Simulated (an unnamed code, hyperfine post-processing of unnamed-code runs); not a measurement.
# From spin density to shift: 7Li in Li2MnO2

A spin-polarised calculation (DFT, PBEsol+U, plane-wave PAW, default files (PAW set soft_2), collinear spin, scalar-relativistic; the unnamed code) with all Mn moments parallel (S = 2.5 each) puts a spin density ρ↑ − ρ↓ of 0.03162 e/Å³, counted along the moments, at one Li nucleus (9 Mn through links of 79° (6), 125° (3) and 164° (3)). Take g = 2, spin-only moments and Θ = 0 K (a pure Curie law); γ/2π of 7Li is 16.5483 MHz/T.

**Task.** Find the contact field, the hyperfine constant and the contact shift at 320 K and 270 K, supposing that the crystal is a paramagnet with these local moments at both.

1. A spin density ρ_s carries a moment density μB ρ_s, and the contact field is B_c = (2μ₀/3) μB ρ_s. For 1 e/Å³ that is 7.769 T, so B_c = 0.2457 T.

2. With H = A S·I summed over the ions, A = γB_c/(2πS) = 16.5483 × 0.2457 / 2.5 = 1.63 MHz.

3. In a field B0 the paramagnet reaches only a fraction of saturation, M/M_sat = g μB (S + 1) B0 / [3 k_B (T − Θ)]. At 320 K this is 4.8979e-03 per tesla, or 4.60 % at 9.4 T.

4. The shift is that fraction of B_c over B0, so B0 drops out: δ = 0.2457 × 4.8979e-03 × 10⁶ = 1200 ppm at 320 K.

5. At 270 K it scales by (320 − Θ)/(270 − Θ) = 1.185, to 1430 ppm.

6. The sign says that the spin at the nucleus is parallel to the Mn moments, as where half-filled orbitals delocalise onto the site. Over this level and the 2 others of the session's ladder with the same moment and an open gap (any hybrids aside), the field runs from 0.166 to 0.246 T. Spin flips in this cell gave a rough Θ of -123 K, not relied on, which would scale the first shift by 0.72. The flip reverses only 4 of the 6 nearest couplings; if all are alike and farther ones are small, Θ would be near -185 K, and at 320 K every shift would be 0.63 times the value at Θ = 0. Orbital and pseudocontact parts are not included.

Run time: 16 s on 4 threads of Arm Neoverse V2, shared host (unnamed code, SCF and fields at the nuclei, PBEsol+U, spin-polarised, Li2MnO2, 10 atoms, k-mesh 8×8×4, cutoff 420 eV).

[Hosts, paths, dates, database ids (printed as entryN), source tags and the programs' standing remarks are cut or masked in the printed files.]
